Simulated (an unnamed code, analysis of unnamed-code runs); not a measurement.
# Migration in Li2O (Fm-3m): V_Li hop (2.3 Å), charge 0, part 2 of 4

Aim: the barrier of one jump in Li2O (Fm-3m) at charge 0: V_Li hop (2.3 Å). The model is a cell of 81 host atoms with 1 Li taken out; Li is the atom that moves.

unnamed code; plane-wave PAW DFT, PBEsol; nudged elastic band between two relaxed defect structures; PAW set soft_1.

So far: Set-up; Relaxation of the start point, charge 0.

### 2. Relaxation of the start point, charge 0 (continued)

Level of this step: plane-wave PAW DFT, PBEsol; relaxation of all atoms of a defect supercell; PAW set soft_1 (unnamed code).

The steps of the relaxation:

| step | energy less that of the first step (eV) | largest force component (eV/Å) |
| --- | --- | --- |
| 1 | 0.0000 | 0.8938 |
| 2 | -0.6002 | 0.6160 |
| 3 | -0.9869 | 0.1476 |
| 4 | -1.0173 | 0.0401 |
| 5 | -1.0185 | 0.0225 |
| 6 | -1.0197 | 0.0035 |
| 7 | -1.0197 | 0.0025 |

The atoms that moved most (Å, from the sites as typed, ahead of the random displacement, the mean shift of all atoms taken out):

| atom | dx | dy | dz | length |
| --- | --- | --- | --- | --- |
| Li22 | -0.004 | 0.245 | -0.004 | 0.245 |
| Li49 | -0.004 | 0.004 | -0.233 | 0.233 |
| Li25 | -0.233 | 0.004 | -0.004 | 0.233 |
| Li43 | 0.000 | -0.219 | 0.000 | 0.219 |
| Li16 | -0.001 | 0.001 | 0.204 | 0.204 |
| Li40 | 0.204 | 0.001 | -0.001 | 0.204 |
| O53 | 0.071 | 0.070 | 0.071 | 0.122 |
| O26 | 0.070 | -0.070 | -0.071 | 0.122 |

Neighbours of Li25 at the end:

| atom | distance (Å) |
| --- | --- |
| O53 | 1.913 |
| O26 | 1.914 |
| O20 | 2.121 |
| O9 | 2.130 |
| Li15 | 2.301 |
| Li69 | 2.303 |
| Li21 | 2.315 |
| Li75 | 2.316 |

This step gave:

- free energy: -25979.9870 eV
- total moment: 1 μB
- integral of the absolute spin density: 1.156 μB
- spin contamination: 6.65e-4
- r.m.s. move of the farther half of the atoms: 0.02952 Å
- largest move from the ideal geometry of this structure, a common shift of the far atoms taken out: 0.2455 Å

The relaxation gained 1.020 eV and ended with a largest force component of 0.0025 eV/Å.

### 3. Relaxation of the end point, charge 0

The end point is relaxed in the same cell and settings, so that the two energies compare. Atoms more than 3.2 Å from the middle of the hop start where the first relaxation left them, the nearer ones on or close to their ideal places, with small random displacements.

q0_M1.end/input.yaml reads:

```yaml
crystal:
  lattice:
    - [0.0, 6.86718926, 6.86718926]
    - [6.86718926, 0.0, 6.86718926]
    - [6.86718926, 6.86718926, 0.0]
  atoms:
    - { symbol: Li, position: [0.24730837, 0.2515956, 0.25030472] }
    - { symbol: Li, position: [0.08253674, 0.08339559, 0.0839785] }
[... 12 atom lines left out ...]
    - { symbol: Li, position: [0.25, 0.58333333, 0.91666667] }
    - { symbol: Li, position: [0.08333333, 0.41666667, 0.75] }
[... 4 atom lines left out ...]
    - { symbol: Li, position: [0.25, 0.91666667, 0.58333333] }
    - { symbol: Li, position: [0.08333333, 0.75, 0.41666667] }
[... 2 atom lines left out ...]
    - { symbol: Li, position: [0.25, 0.583333, 0.583333] }
    - { symbol: O, position: [0.0, 0.66666667, 0.66666667] }
[... 16 atom lines left out ...]
    - { symbol: Li, position: [0.41666667, 0.41666667, 0.75] }
    - { symbol: O, position: [0.33333333, 0.33333333, 0.66666667] }
[... 4 atom lines left out ...]
    - { symbol: Li, position: [0.41666667, 0.75, 0.41666667] }
[... 3 atom lines left out ...]
    - { symbol: O, position: [0.33333333, 0.66666667, 0.66666667] }
[... 15 atom lines left out ...]
    - { symbol: Li, position: [0.91666667, 0.58333333, 0.91666667] }
[... 5 atom lines left out ...]
    - { symbol: Li, position: [0.91666667, 0.91666667, 0.58333333] }
[... 4 atom lines left out ...]
    - { symbol: O, position: [0.66642059, 0.6670999, 0.66684872] }
basis:
  ecutwfc: 420
  xc_grid: 2
hamiltonian:
  xc: pbesol
  pseudopotentials: { kind: paw, paw: { folder: soft_1 }, xc_functional: pbe }
kpoints:
  mp_grid: { grid: [1, 1, 1], shift: [0.25, 0.25, 0.25] }
magnetization:
  spin_polarized: true
  initial_magnetization: 1
  spin_locking: { lock_magnetization: hard }
scf:
  occupations: { method: fixed }
  max_iter: 120
output:
  forces: true
relax:
  f_tol: 0.02
  max_steps: 70
  random_displacement: { amplitude: 0.01, seed: 2232 }
```

Command:

```console
$ dft run input.yaml --threads 4 --pin off --max-ram 8478MiB --backend cpu --events-out ev --progress --plain --runs-dir out
```

Numbers of over 12 decimals in the logs are rounded to 6 here.

The log of the run:

```text
[...]
Crystal: 80 atoms, lattice volume = 647.690 Å³
Basis set: ecut = 420 eV, 12627 PW (Γ), exchange–correlation on 144×144×144 points (8 copies of the dense FFT grid, shifted against one another)
Bands: 241, of which v1, the nominal top of the filled ones, is band 161 counted from 1 (160 counted from 0)
Symmetry: 1 space group operations
k-points: 1
[...]
Starting moments: Σ|m| = 1 μB on 80 of 80 sites
[...]
SCF iter   1: F=—  HF=-25978.462422 eV  |F-HF|=—  |Δ(HF+E_count)|=         —  Δρ=3.09e-2 (↑2.37e-2 ↓3.09e-2)  dr2=1.42e1  dr2_m=3.92e-1  M=1.000 μB ∫|m|=1.025 μB  β_m=0.30  ethr=3.10e-3  ⟨swp⟩=4.0  Hψ=1478  notcnv=0  defer=146
[...]
F+E_penalty+E_count = -25979.98691236 eV   max|allowed force component| = 6.675e-3 eV/Å
  atoms:
    - { symbol: Li, position: [0.250979, 0.249720, 0.249300] }
    - { symbol: Li, position: [0.085545, 0.082178, 0.083254] }
[...]
- { symbol: Li, position: [0.233832, 0.599950, 0.900340] }
    - { symbol: Li, position: [0.080590, 0.417428, 0.748933] }
[...]
- { symbol: Li, position: [0.080829, 0.747994, 0.418113] }
[...]
- { symbol: Li, position: [0.233945, 0.599865, 0.599175] }
    - { symbol: O, position: [-0.005167, 0.661509, 0.661693] }
[...]
- { symbol: Li, position: [0.418712, 0.417236, 0.749106] }
[...]
- { symbol: Li, position: [0.419073, 0.747950, 0.417919] }
    [... 3 atoms left out ...]
    - { symbol: O, position: [0.348558, 0.661786, 0.661722] }
    [... 15 atoms left out ...]
    - { symbol: Li, position: [0.934168, 0.600564, 0.899387] }
    [... 5 atoms left out ...]
    - { symbol: Li, position: [0.933664, 0.900332, 0.599263] }
    [... 5 atoms left out ...]
[key lines of the parts left out:]
SCF converged after 10 iterations
Magnetization: 1.0000 μB (161.0000 up, 160.0000 down)
Free energy (F): -25979.986912 eV
Fermi energy:    2.828608 (↑ 2.796761, ↓ 2.828608) eV
```

Run time: 3 min. Hardware: 4 threads of Arm Neoverse V1, shared host; peak memory 1.9 GiB; 12 min of CPU time.

The steps of the relaxation:

| step | energy less that of the first step (eV) | largest force component (eV/Å) |
| --- | --- | --- |
| 1 | 0.0000 | 1.2379 |
| 2 | -0.5689 | 0.8127 |
| 3 | -0.9677 | 0.0952 |
| 4 | -0.9595 | 0.0976 |
| 5 | -0.9785 | 0.0120 |
| 6 | -0.9788 | 0.0067 |

Relaxation step 4 was tried and not accepted.

The atoms that moved most (Å, from the sites as typed, ahead of the random displacement):

| atom | dx | dy | dz | length |
| --- | --- | --- | --- | --- |
| Li69 | 0.000 | 0.001 | 0.238 | 0.238 |
| Li75 | -0.003 | 0.225 | 0.005 | 0.225 |
| Li15 | 0.002 | -0.224 | 0.003 | 0.224 |
| Li25 | 0.222 | -0.002 | 0.003 | 0.222 |
| Li21 | 0.000 | -0.001 | -0.191 | 0.191 |
| Li78 | -0.164 | 0.003 | 0.003 | 0.164 |
| Li40 | -0.128 | -0.002 | -0.001 | 0.128 |
| O20 | 0.072 | 0.071 | -0.071 | 0.124 |

Neighbours of Li25 at the end:

| atom | distance (Å) |
| --- | --- |
| O53 | 1.918 |
| O26 | 1.919 |
| O50 | 2.114 |
| O44 | 2.120 |
| Li49 | 2.300 |
| Li22 | 2.306 |
| Li43 | 2.309 |
| Li16 | 2.317 |

Numbers from this step:

```
free energy                                                                                       : -25979.9869 eV
total moment                                                                                      : 1 μB
integral of the absolute spin density                                                             : 1.159 μB
spin contamination                                                                                : 6.66e-4
r.m.s. move of the farther half of the atoms                                                      : 0.02952 Å
largest move from the ideal geometry of this structure, a common shift of the far atoms taken out : 0.2384 Å
```

The relaxation gained 0.979 eV and ended with a largest force component of 0.0067 eV/Å. The end lies within 1 meV of the start.

[end of part 2 of 4]

[Logs are printed without paths, hosts, clocks, repeated set-up lines and the standing remarks that a program may print on its own settings, such as how far it seeks lower states.]

[Hosts, paths, dates, database ids (printed as entryN), source tags and the programs' standing remarks are cut or masked in the printed files.]
